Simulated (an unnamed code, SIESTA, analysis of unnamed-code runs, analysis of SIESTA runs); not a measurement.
# H_i (on a bond, by Br) in LiBr (Fm-3m): how far do the levels depend on the basis, the k-points and the program? (SIESTA and the unnamed code), part 3 of 4

Question: at which Fermi levels does H_i (on a bond, by Br) in LiBr (Fm-3m) change its charge, and how much of the answer depends on the basis, the k-points and the program? The model is a cell of 54 host atoms with 1 H put in.

SIESTA and the unnamed code ; SIESTA numerical-orbital DFT, PBEsol, DZP basis, PseudoDojo 0.4.1 potentials converted to PSML; charged supercells in a uniform background, point-charge correction with alignment at far sites.

So far. Step 2 (Band edges): The gap at this level is 5.54 eV. Step 3 (Relaxing each charge state): Against the host's sites the lattice moves most at charge −1 (0.91 Å); the smallest move among the states is 0.49 Å.

## Step 4: Corrections and levels

A charged cell interacts with its images and the background. The point-charge term, screened by the static dielectric constant, takes that out, and the potential far from the defect is aligned with the host's. Chemical potentials: Br (solid Br2 (Cmce)), H (H2 molecule) and Li (bcc), run alike.

By state, in eV; the first energy still holds the atoms taken out or put in:

```
charge  moment (μB)  energy over the host, electrons at the valence top  point-charge term  potential shift at far sites  its spread  correction
    −1            0                                              -9.571              0.163                        -0.091       0.068       0.254
     0            1                                             -12.771              0.000                             -           -       0.000
    +1            0                                             -15.475              0.163                         0.041       0.099       0.203
```

Potentials at atomic sites for charge −1, some of the atoms; distances and the model charge refer to the site on which the defect was built:

| atom | distance from that site (Å) | potential less the host's (eV) | point-charge model (eV) |
| --- | --- | --- | --- |
| Li45 | 1.441 | 0.971 | 0.471 |
| Li47 | 2.707 | 0.146 | 0.113 |
| Br38 | 3.916 | -0.286 | -0.001 |
| Br32 | 4.042 | -0.111 | -0.005 |
| Li7 | 4.704 | -0.107 | -0.030 |
| Br16 | 5.141 | 0.096 | -0.040 |
| Li5 | 5.404 | -0.080 | -0.054 |
| Li31 | 5.426 | -0.101 | -0.054 |
| Li21 | 5.651 | -0.104 | -0.050 |
| Br4 | 6.084 | -0.100 | -0.053 |
| Li15 | 6.190 | -0.134 | -0.054 |

Over the charge states the far sites scatter by a standard deviation of up to 0.10 eV about the model once its mean shift is taken off, which is the uncertainty of the alignment.

Limit set by the element alone; other compounds of these elements are not counted. Chemical potentials from the elements' reference states: Br 0.00 eV, Li -4.16 eV, H 0.00 eV. Formation energy by charge state (Br-rich; gap 5.54 eV):

| charge | at valence top (eV) | at conduction bottom (eV) | correction included (eV) |
| --- | --- | --- | --- |
| +1 | 0.15 | 5.69 | 0.20 |
| 0 | 2.65 | 2.65 | 0.00 |
| −1 | 6.11 | 0.57 | 0.25 |

```json
{"Fermi level (eV)": "0.00", "lowest formation energy (eV)": "0.15"}
{"Fermi level (eV)": "0.50", "lowest formation energy (eV)": "0.66"}
{"Fermi level (eV)": "1.01", "lowest formation energy (eV)": "1.16"}
{"Fermi level (eV)": "1.51", "lowest formation energy (eV)": "1.66"}
{"Fermi level (eV)": "2.01", "lowest formation energy (eV)": "2.17"}
{"Fermi level (eV)": "2.52", "lowest formation energy (eV)": "2.65"}
{"Fermi level (eV)": "3.02", "lowest formation energy (eV)": "2.65"}
{"Fermi level (eV)": "3.53", "lowest formation energy (eV)": "2.58"}
{"Fermi level (eV)": "4.03", "lowest formation energy (eV)": "2.08"}
{"Fermi level (eV)": "4.53", "lowest formation energy (eV)": "1.57"}
{"Fermi level (eV)": "5.04", "lowest formation energy (eV)": "1.07"}
{"Fermi level (eV)": "5.54", "lowest formation energy (eV)": "0.57"}
```

Limit set by the element alone; other compounds of these elements are not counted. Chemical potentials from the elements' reference states: Li 0.00 eV, Br -4.16 eV, H 0.00 eV. Formation energies (Li-rich), with the Fermi level at the valence top and at the conduction bottom (gap 5.54 eV):

```csv
charge,at valence top (eV),at conduction bottom (eV),correction included (eV)
+1,0.15,5.69,0.20
0,2.65,2.65,0.00
−1,6.11,0.57,0.25
```

(Fermi level (eV), lowest formation energy (eV)): (0.00, 0.15), (0.50, 0.66), (1.01, 1.16), (1.51, 1.66), (2.01, 2.17), (2.52, 2.65), (3.02, 2.65), (3.53, 2.58), (4.03, 2.08), (4.53, 1.57), (5.04, 1.07), (5.54, 0.57)

So at this level: (+1/0) at 2.50 eV (2.70 without the correction) and (0/−1) at 3.45 eV (3.20 without the correction), in a gap of 5.54 eV.

## Step 5: SIESTA, PBEsol, DZP, 2×2×2

The k-points change from one point at (¼, ¼, ¼) to 2×2×2 shifted by half a step on the same structures. A defect state disperses through its periodic images, and a carrier in a host band fills it differently at other k-points; both move the energies of the states that hold these electrons.

defect.fdf reads:

```
SystemName                      Li27HBr27
SystemLabel                     defect
NumberOfSpecies                 3
NumberOfAtoms                   55
%block ChemicalSpeciesLabel
  1    3 Li
  2   35 Br
  3    1 H
%endblock ChemicalSpeciesLabel
LatticeConstant                 1.0 Ang
%block LatticeVectors
     0.001944000     8.040639000     8.040639000
     8.040639000     0.001944000     8.040639000
     8.040639000     8.040639000     0.001944000
%endblock LatticeVectors
AtomicCoordinatesFormat         Fractional
%block AtomicCoordinatesAndAtomicSpecies
    -0.001804445     0.001503306     0.002239495  1
     0.171437425     0.163768270     0.164099916  2
[... 25 atom lines left out ...]
     0.442836225     0.556080477     0.556795767  2
     0.368713398     0.344727415     0.631676976  1
[... 3 atom lines left out ...]
     0.366847586     0.632281964     0.346180177  1
[... 11 atom lines left out ...]
     0.686457787     0.315541239     0.309437761  1
[... 5 atom lines left out ...]
     0.653474120     0.632775238     0.346833801  1
[... 3 atom lines left out ...]
     0.588012600     0.407431050     0.413563762  3
%endblock AtomicCoordinatesAndAtomicSpecies
%block kgrid.MonkhorstPack
    2   0   0  0.50
    0   2   0  0.50
    0   0   2  0.50
%endblock kgrid.MonkhorstPack
XC.Functional                   GGA
XC.Authors                      PBEsol
PAO.BasisSize                   DZP
PAO.EnergyShift                 0.02 Ry
Mesh.Cutoff                     300 Ry
%block PAO.PolarizationScheme
  Li non-perturbative
%endblock PAO.PolarizationScheme
NetCharge                       -1.0
OccupationFunction              FD
ElectronicTemperature           0.01 eV
MaxSCFIterations                150
SCF.MustConverge                true
SCF.Mixer.Method                Pulay
SCF.Mixer.Weight                0.2
SCF.Mixer.History               10
SCF.DM.Tolerance                1.0e-4
SCF.H.Tolerance                 1.0e-3 eV
WriteForces                     true
Charge.Mulliken                 end
SaveRho                         true
SaveElectrostaticPotential      true
Charge.Hirshfeld                end
Charge.Voronoi                  end
```

On the command line:

```
$ OMP_NUM_THREADS=1 siesta defect.fdf > defect.out
```

Output:

```text
Version         : 5.4.2

                           ***********************
                           *  WELCOME TO SIESTA  *
                           ***********************

[...]
reinit: Reading from file defect.fdf

reinit: -----------------------------------------------------------------------
reinit: System Name: Li27HBr27
reinit: -----------------------------------------------------------------------
reinit: System Label: defect
reinit: -----------------------------------------------------------------------

initatom: Reading input for the pseudopotentials and atomic orbitals ----------
Species number:   1 Atomic number:    3 Label: Li
Species number:   2 Atomic number:   35 Label: Br
Species number:   3 Atomic number:    1 Label: H

[... pseudopotential checks and orbital generation ...]

prinput: Basis input

PAO.BasisType split

%block ChemicalSpeciesLabel
    1    3 Li                      # Species index, atomic number, species label
    2   35 Br                      # Species index, atomic number, species label
    3    1 H                       # Species index, atomic number, species label
%endblock ChemicalSpeciesLabel

%block PAO.Basis                 # Define Basis set
# WARNING: This information might be incomplete!
Li                    3                    # Species label, number of l-shells
 n=1   0   1                         # n, l, Nzeta
   2.258
   1.000
 n=2   0   2                         # n, l, Nzeta
   8.082      6.285
   1.000      1.000
 n=2   1   1                         # n, l, Nzeta
   8.082
   1.000
Br                    2                    # Species label, number of l-shells
 n=4   0   2                         # n, l, Nzeta
   3.992      2.893
[...]
1   -0.009409   -0.004254    0.001002
     2    0.001753   -0.002677   -0.002630
     3   -0.005361   -0.001440   -0.000336
[...]
54    0.002416   -0.001256   -0.002140
    55   -0.026081   -0.009023   -0.028633
   Tot   -0.037871    0.001008    0.001428
   Max    0.038647
   Res    0.010287    sqrt( Sum f_i^2 / 3N )
   Max    0.038647    constrained
[...]
Stress tensor Voigt[x,y,z,yz,xz,xy] (kbar):      -18.99       -1.74       -1.77       -0.11       -0.35       -0.04
(Free)E + p*V (eV/cell)   -16878.1854
Target enthalpy (eV/cell)   -16883.0493
[...]
siesta: Final energy (eV):
siesta:  Band Struct. =   -5167.637091
siesta:       Kinetic =    7132.609194
siesta:       Hartree =    2289.873996
siesta:         Exch. =   -4625.532507
siesta:         Corr. =    -416.511759
siesta:   Exch.-corr. =   -5042.044267
siesta:  Ion-electron =  -12558.881717
siesta:       Ion-ion =   -8704.606494
siesta:         Total =  -16883.049288
siesta:         Fermi =      -1.403616
[...]
siesta: Stress tensor (static) (eV/Ang**3):
siesta:    -0.011850   -0.000027   -0.000221
siesta:    -0.000027   -0.001087   -0.000067
siesta:    -0.000221   -0.000067   -0.001103
[...]
siesta: Cell volume =       1039.307734 Ang**3
[...]
siesta: Pressure (static):
siesta:                Solid            Molecule  Units
siesta:           0.00005097          0.00005326  Ry/Bohr**3
siesta:           0.00467997          0.00489026  eV/Ang**3
siesta:           7.49813410          7.83506224  kBar
[...]
mulliken: Qtot =      272.000

Mulliken Atomic Populations:
Atom #   charge [q] valence [e]  Species
     1    -0.622175    3.622175  Li
     2     0.528864    6.471136  Br
     3    -0.590166    3.590166  Li
     4     0.533942    6.466058  Br
     5    -0.588574    3.588574  Li
     6     0.524463    6.475537  Br
[...]
51    -0.420462    3.420462  Li
    52     0.528808    6.471192  Br
    53    -0.568928    3.568928  Li
    54     0.533628    6.466372  Br
    55    -0.133608    1.133608  H
 Total    -1.000000

[...]
Job completed
```

On the kept structures the largest force at this level is 0.10 eV/Å, so they are close to rest here too.

By state, in eV; the first energy still holds the atoms taken out or put in:

```csv
charge,moment (μB),"energy over the host, electrons at the valence top",point-charge term,potential shift at far sites,its spread,correction
−1,0,-9.450,0.163,-0.091,0.068,0.254
0,1,-12.738,0.000,-,-,0.000
+1,0,-15.469,0.163,0.039,0.099,0.201
```

Against the first level the gap goes from 5.54 to 5.54 eV, and the level that moves most, (0/−1), from 3.45 to 3.54 eV. Both gaps come from the dense mesh of the unit cell, so this step does not test the gap.

(Continued in part 4 of 4.)

[Logs are printed without paths, hosts, clocks, repeated set-up lines and the standing remarks that a program may print on its own settings, such as how far it seeks lower states.]

[Hosts, paths, dates, database ids (printed as entryN), source tags and the programs' standing remarks are cut or masked in the printed files.]

[For some hosts the program warned that the k-mesh of the response run may be too coarse for force constants and the static dielectric constant; such warnings are not shown here.]

[Charge tables in the logs are Mulliken or Hirshfeld populations, whose sizes and signs can differ; where basis functions stand at a vacancy, SIESTA counts their charge against the missing atom's valence.]

[In relaxation paths of CP2K, step 0 can be the structure after the first move, since the trajectory file begins there, and the last row can be the final structure solved once more.]
